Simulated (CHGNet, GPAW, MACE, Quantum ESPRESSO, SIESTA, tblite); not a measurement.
# LaC2 with scattered vacancies (105 atoms) in other programs, against a plane-wave reference

Wanted: errors of other methods on LaC2 with scattered vacancies (105 atoms). A plane-wave run serves as the reference.

Program: Quantum ESPRESSO 7.5. Level of theory: Kohn-Sham DFT, PBE, SSSP efficiency 1.3.0 pseudopotentials, plane waves. Results are calculated unless marked as measured.

### 1. The structure

The cell holds 105 atoms: 35 La and 70 C. Cell: a = 11.802 Å, b = 11.802 Å, c = 13.144 Å, α = 90.0°, β = 90.0°, γ = 90.0°. It derives from LaC2 (I4/mmm (measured, COD)), repeated 3×3×2. I4/mmm (COD entry) LaC2 (cell 3.934, 3.934, 6.572, 90, 90, 90), 3 x 3 x 2 conventional cells, 1 La, 2 C removed at random; not relaxed, displaced by a Gaussian of 0.02 Å. Then every atom was moved at random, 0.02 Å r.m.s. a Cartesian component.

### 2. The reference run

File pw.in:

```
&control
  calculation = 'scf'
  pseudo_dir = './pseudo'
  outdir = './tmp'
  disk_io = 'none'
  tprnfor = .true.
  tstress = .true.
/
&system
  ibrav = 0
  nat = 105
  ntyp = 2
  ecutwfc = 60
  ecutrho = 480
  nosym = .true.
  occupations = 'smearing'
  smearing = 'fd'
  degauss = 0.003675
/
&electrons
  conv_thr = 5.3e-07
  electron_maxstep = 100
  mixing_beta = 0.2
  mixing_mode = 'local-TF'
  diagonalization = 'david'
/
ATOMIC_SPECIES
La 138.905 La.upf
C 12.011 C.upf
CELL_PARAMETERS angstrom
11.80200 0.00000 0.00000
0.00000 11.80200 0.00000
0.00000 0.00000 13.14400
ATOMIC_POSITIONS crystal
La 0.00162 0.00128 0.99856
La 0.17071 0.16917 0.24982
C 0.99867 0.99958 0.20267
C 0.99916 0.99904 0.30038
C 0.16683 0.16930 0.45013
C 0.16679 0.17093 0.04973
La 0.00004 0.99851 0.50054
La 0.16392 0.16845 0.74932
C 0.00025 0.99857 0.70180
C 0.00152 0.00313 0.80062
C 0.16702 0.16802 0.95524
C 0.16563 0.16776 0.55069
[... 89 atom lines left out ...]
C 0.66556 0.66410 0.70126
C 0.66398 0.66386 0.79743
C 0.83353 0.83417 0.95207
C 0.83220 0.82912 0.54676
K_POINTS gamma
```

Command:

```bash
OMP_NUM_THREADS=1 mpirun -np 4 pw.x -in pw.in > output.txt
```

Output:

```text
Program PWSCF
     gamma-point specific algorithms are used
     one sub-group per band group will be used
     scalapack distributed-memory algorithm (size of sub-group:  2*  2 procs)
     Parallelization info
     sticks:   dense  smooth     PW     G-vecs:    dense   smooth      PW
     Min        4740    2366    591               548504   193866   24254
     Max        4742    2367    596               548518   193877   24260
     Sum       18965    9465   2377              2194057   775475   97029
     bravais-lattice index     =            0
     lattice parameter (alat)  =      22.3025  a.u.
     unit-cell volume          =   12354.7901 (a.u.)^3
     number of atoms/cell      =          105
     number of atomic types    =            2
[... lines left out ...]
     scf convergence threshold =      5.3E-07
[... lines left out ...]
     number of k points=     1  Fermi-Dirac smearing, width (Ry)=  0.0037
[... lines left out ...]
     total energy              =  -17333.19335768 Ry
[... lines left out ...]
     total energy              =  -17325.94808965 Ry
[... lines left out ...]
     total energy              =  -17329.23722227 Ry
[... lines left out ...]
     c_bands:  3 eigenvalues not converged
[... lines left out ...]
     total energy              =  -17329.49960068 Ry
[... lines left out ...]
     total energy              =  -17329.49959997 Ry
[... lines left out ...]
   -22.3367 -22.3321 -22.3227 -22.3195 -22.3086 -22.2941 -22.2816 -22.2673
[...]
11.8357  11.8558  11.8680  11.8892  11.8993  11.9063  11.9397  11.9597
    12.0014  12.0239  12.0445  12.0597  12.0735  12.0809  12.1063  12.1153
     the Fermi energy is    10.1824 ev
!    total energy              =  -17329.49960057 Ry
     total all-electron energy =    -21372.986448 Ry
     estimated scf accuracy    <       0.00000029 Ry
     smearing contrib. (-TS)   =      -0.03996839 Ry
     internal energy E=F+TS    =  -17329.45963218 Ry
     The total energy is F=E-TS. E is the sum of the following terms:
     one-electron contribution =    -107.41968325 Ry
     hartree contribution      =     433.23044602 Ry
     xc contribution           =    -780.02929381 Ry
     ewald contribution        =   -2666.42754812 Ry
     one-center paw contrib.   =  -14208.81355303 Ry
     convergence has been achieved in  23 iterations
     negative rho (up, down):  7.756E-03 0.000E+00
     Forces acting on atoms (cartesian axes, Ry/au):
     atom    1 type  1   force =     0.02065978   -0.00209884    0.01131103
     atom    2 type  1   force =    -0.01040238   -0.01388110    0.00144286
     atom    3 type  2   force =     0.00615530    0.00252669   -0.02298831
[...]
atom  104 type  2   force =    -0.00445080   -0.00121262   -0.08038047
     atom  105 type  2   force =     0.00052924    0.00504180    0.07811279
     Total force =     0.874604     Total SCF correction =     0.000771
     Computing stress (Cartesian axis) and pressure
     negative rho (up, down):  7.756E-03 0.000E+00
          total   stress  (Ry/bohr**3)                   (kbar)     P=       16.58
   0.00008571   0.00000007   0.00000021           12.61        0.01        0.03
   0.00000007   0.00008622   0.00000840            0.01       12.68        1.24
   0.00000021   0.00000840   0.00016622            0.03        1.24       24.45
     Message from routine punch:
     Nothing written, as per user request (disk_io='none')
```

Elapsed: 16 min, on 4 MPI ranks of Arm Neoverse V2, shared host; peak memory 13 GiB; 64 min of CPU time.

Banners, paths, timers and routine set-up lines are dropped from the logs unmarked, and long logs keep their key lines alone; longer cuts are marked.

Numbers from this run:

| Quantity | Value |
| --- | --- |
| r.m.s. force component | 1.267 eV/Å |
| longest force | 7.428 eV/Å |
| pressure | 1.658 GPa |

### 3. Local order

Density 5.17 g/cm³, 17.44 Å³ an atom.

Pair distribution functions g(r), in bins of 0.1 Å:

```csv
r (Å),total,C-C,C-La,La-La
1.05,0.00,0.00,0.00,0.00
1.15,0.19,0.43,0.00,0.00
1.25,3.51,7.89,0.00,0.00
1.35,1.78,4.02,0.00,0.00
1.45,0.00,0.00,0.00,0.00
1.55,0.00,0.00,0.00,0.00
1.65,0.00,0.00,0.00,0.00
1.75,0.00,0.00,0.00,0.00
1.85,0.00,0.00,0.00,0.00
1.95,0.00,0.00,0.00,0.00
2.05,0.00,0.00,0.00,0.00
2.15,0.00,0.00,0.00,0.00
2.25,0.00,0.00,0.00,0.00
2.35,0.00,0.00,0.00,0.00
2.45,0.00,0.00,0.00,0.00
2.55,0.20,0.00,0.45,0.00
2.65,2.23,0.00,5.01,0.00
2.75,1.04,0.00,2.33,0.00
2.85,7.01,0.00,15.80,0.00
2.95,0.96,0.00,2.15,0.00
3.05,0.00,0.00,0.00,0.00
3.15,0.00,0.00,0.00,0.00
3.25,0.00,0.00,0.00,0.00
3.35,0.81,1.83,0.00,0.00
3.45,2.14,4.82,0.00,0.00
3.55,0.11,0.24,0.00,0.00
3.65,0.00,0.00,0.00,0.00
3.75,0.00,0.00,0.00,0.00
3.85,0.92,0.83,0.71,2.06
3.95,3.62,4.28,1.80,8.24
4.05,0.42,0.79,0.11,0.15
4.15,1.71,3.85,0.00,0.00
4.25,2.83,4.35,0.00,8.10
4.35,3.02,4.46,0.00,9.35
4.45,0.05,0.12,0.00,0.00
4.55,0.00,0.00,0.00,0.00
4.65,0.51,0.00,1.14,0.00
4.75,2.50,0.00,5.62,0.00
4.85,0.19,0.00,0.43,0.00
4.95,0.00,0.00,0.00,0.00
5.05,0.00,0.00,0.00,0.00
5.15,0.01,0.02,0.00,0.00
5.25,0.36,0.81,0.00,0.00
5.35,1.07,2.41,0.00,0.00
```

Bonds by pair of elements; cutoffs follow the first minimum of g(r), held within bounds set by covalent radii, and pairs that aren't listed don't count as bonded (cutoffs were set anew for this text, so counts can differ from the run's own analysis):

```csv
pair A-B,cutoff (Å),bonds,mean length (Å),spread (Å),shortest (Å),B about A,A about B
C-C,1.73,34,1.28,0.041,1.20,0.971,0.971
C-La,3.33,341,2.81,0.093,2.55,4.87,9.74
```

How many atoms have how many bonded neighbours:

```csv
element,mean,5,6,9,10
C,5.84,11,59,0,0
La,9.74,0,0,9,26
```

### 4. The other programs

The programs:
- CHGNet: machine-learned potential, published weights.
- MACE: machine-learned potential, published weights.
- Quantum ESPRESSO 7.5: plane waves; labels (QE) give functional, pseudopotential set and cutoffs of waves/density.
- SIESTA 5.4.2: numerical atomic orbitals, whose automatically made sets are far from complete, with PseudoDojo norm-conserving potentials that we converted to its format (checked against plane waves on the same files for H, C, O, Si, Ge and Ca alone); labels give functional, basis size, energy shift and mesh cutoff.
- tblite 0.8.0: extended tight binding, driven from Python.

All use the same cell and atoms; the electronic-structure runs use the same k-mesh, and an electronic temperature of 580 K (0.05 eV) where levels are smeared.

Differences are against the plane-wave reference, forces as r.m.s. over components; share is that over the reference's r.m.s. force, slope the least-squares factor from reference forces to these. Total energies of different programs have different zeros and aren't compared.

```csv
run,"Δ force, r.m.s. (meV/Å)",share (%),slope,Δ pressure (GPa),cores,CPU time,memory (GiB)
reference,-,-,-,-,4,64 min,13
CHGNet r2SCAN potential,250,19.7,0.859,-1.45,1,-,-
MACE MP-0b2 small potential,237,18.7,1.043,0.0482,1,-,-
MACE MP-0b3 medium potential,234,18.5,1.012,-0.273,1,-,-
"QE PBE, sssp-1.3.0-efficiency, 35/280 Ry (coarse)",19.1,1.50,1.010,-0.887,4,29 min,6.2
"SIESTA PBE, DZP, shift 0.01 Ry, mesh 200 Ry",806,63.6,1.299,3.61,2,-,-
"SIESTA PBE, DZP, shift 0.01 Ry, mesh 300 Ry",807,63.7,1.299,3.60,4,-,-
"SIESTA PBE, SZ, shift 0.01 Ry, mesh 300 Ry (coarse)",2660,210,1.716,3.61,1,-,-
"SIESTA PBE, SZP, shift 0.01 Ry, mesh 300 Ry (coarse)",1553,123,1.478,4.52,2,-,-
"SIESTA PBE, TZP, shift 0.01 Ry, mesh 300 Ry",708,55.8,1.262,3.31,4,-,-
tblite GFN1-xTB,1475,116,0.767,-0.175,1,-,-
```

Rows marked coarse were listed beforehand as settings not expected to be converged; some can still land near the reference.

CPU time is summed over cores on a shared host, where runs went side by side, so it is rough. Memory under MPI is the largest rank's times the ranks.

Runs without a result: GPAW PBE, LCAO dzp, h 0.2 Å (cut off at its time limit); GPAW PBE, LCAO szp(dzp), h 0.2 Å (stopped at the start: ValueError: invalid literal for int() with base 10: 'b'); GPAW revPBE, LCAO dzp, h 0.2 Å (stopped at the start: FileNotFoundError: Could not find required PAW dataset file "La.revPBE"); GPAW PBE, LCAO dzp, h 0.16 Å (cut off at its time limit).

Mean charges by element (e), by run and scheme:

```csv
run,scheme,La,C
"SIESTA PBE, DZP, shift 0.01 Ry, mesh 200 Ry",Hirshfeld,+0.35,-0.18
"SIESTA PBE, DZP, shift 0.01 Ry, mesh 300 Ry",Hirshfeld,+0.35,-0.18
"SIESTA PBE, TZP, shift 0.01 Ry, mesh 300 Ry",Hirshfeld,+0.36,-0.18
tblite GFN1-xTB,Mulliken,+0.56,-0.28
```

Within one program, basis, potentials and functional, energies share a zero. Each run against its twin at the usual cutoff or grid and solver:

```csv
run,twin,Δ energy (meV/atom),"Δ force, r.m.s. (meV/Å)",CPU time over the twin's
"QE PBE, sssp-1.3.0-efficiency, 35/280 Ry","sssp-1.3.0-efficiency, 60/480 Ry",17.3,19.1,0.46
"SIESTA PBE, DZP, shift 0.01 Ry, mesh 200 Ry","DZP, shift 0.01 Ry, mesh 300 Ry",-0.0399,3.98,-
```

### 5. Summary of results

| Quantity | Value |
| --- | --- |
| reference r.m.s. force component | 1.27 eV/Å |
| nearest in forces | QE PBE, sssp-1.3.0-efficiency, 35/280 Ry (coarse), 1.5 % |
| farthest in forces | SIESTA PBE, SZ, shift 0.01 Ry, mesh 300 Ry (coarse), 210 % |

In words: The PBE runs in local orbitals, coarse settings apart, differ by 56 % (SIESTA PBE, TZP, shift 0.01 Ry, mesh 300 Ry) to 64 % (SIESTA PBE, DZP, shift 0.01 Ry, mesh 300 Ry); basis, grid and potentials can all enter, and differences of this size make the forces unusable. Tight binding differs by 116 % (tblite GFN1-xTB); it is another model, with fitted parameters of its own, and the xTB methods hold dispersion. Machine-learned potentials differ by 18 % (MACE MP-0b3 medium potential) to 20 % (CHGNet r2SCAN potential); they were trained on other programs' data, some at another functional. tblite GFN1-xTB needed 77 SCF steps. Runs with settings chosen to be coarse differ by 1.5 % (QE PBE, sssp-1.3.0-efficiency, 35/280 Ry) to 210 % (SIESTA PBE, SZ, shift 0.01 Ry, mesh 300 Ry), their programs' other errors included. QE PBE, sssp-1.3.0-efficiency, 35/280 Ry comes nearest, at 1.5 % in 29 min against 64 min. In pressure, SIESTA PBE, SZP, shift 0.01 Ry, mesh 300 Ry misses by +4.5 GPa, at the same functional. Charges hang on model, scheme and program or settings: among these rows the mean for La runs from +0.35 to +0.56 e. In the reference: levels near the Fermi energy are neither full nor empty under the smearing, so no gap is quoted. In the reference: By these cutoffs 84 % of C atoms have 6 and 74 % of La atoms have 10 bonded neighbours. Periodic xTB results under one method name differ between programs and library versions. The reference's pressure holds the uncorrected Pulay stress of its 60 Ry basis, so small pressure differences, and their order, may be the reference's own error. The electron count is odd in these runs, and they have no spin polarisation, so the unpaired electron is spread evenly over both spins. Machine-learned potentials mimic data converged in k, so the reference's own k-point error enters their differences. The reference's pressure of 1.7 GPa belongs to a cell and atoms that aren't relaxed at this level. The runs have no spin polarisation, so any moments at edges, vacancies or dangling bonds can't form. The electronic-structure runs sample only Γ, in a cell whose shortest periodic width is 12 Å, which is coarse for a cell with partly filled levels. Spin–orbit coupling is left out, which matters for the levels of the heavy elements.

[Also dropped from logs without a mark: logging warnings of Python, and SIESTA's first energy breakdown and zero terms.]

[Logs are printed without paths, hosts, clocks, repeated set-up lines and the standing remarks that a program may print on its own settings, such as how far it seeks lower states.]

[Hosts, paths, dates, database ids (printed as entryN), source tags and the programs' standing remarks are cut or masked in the printed files.]
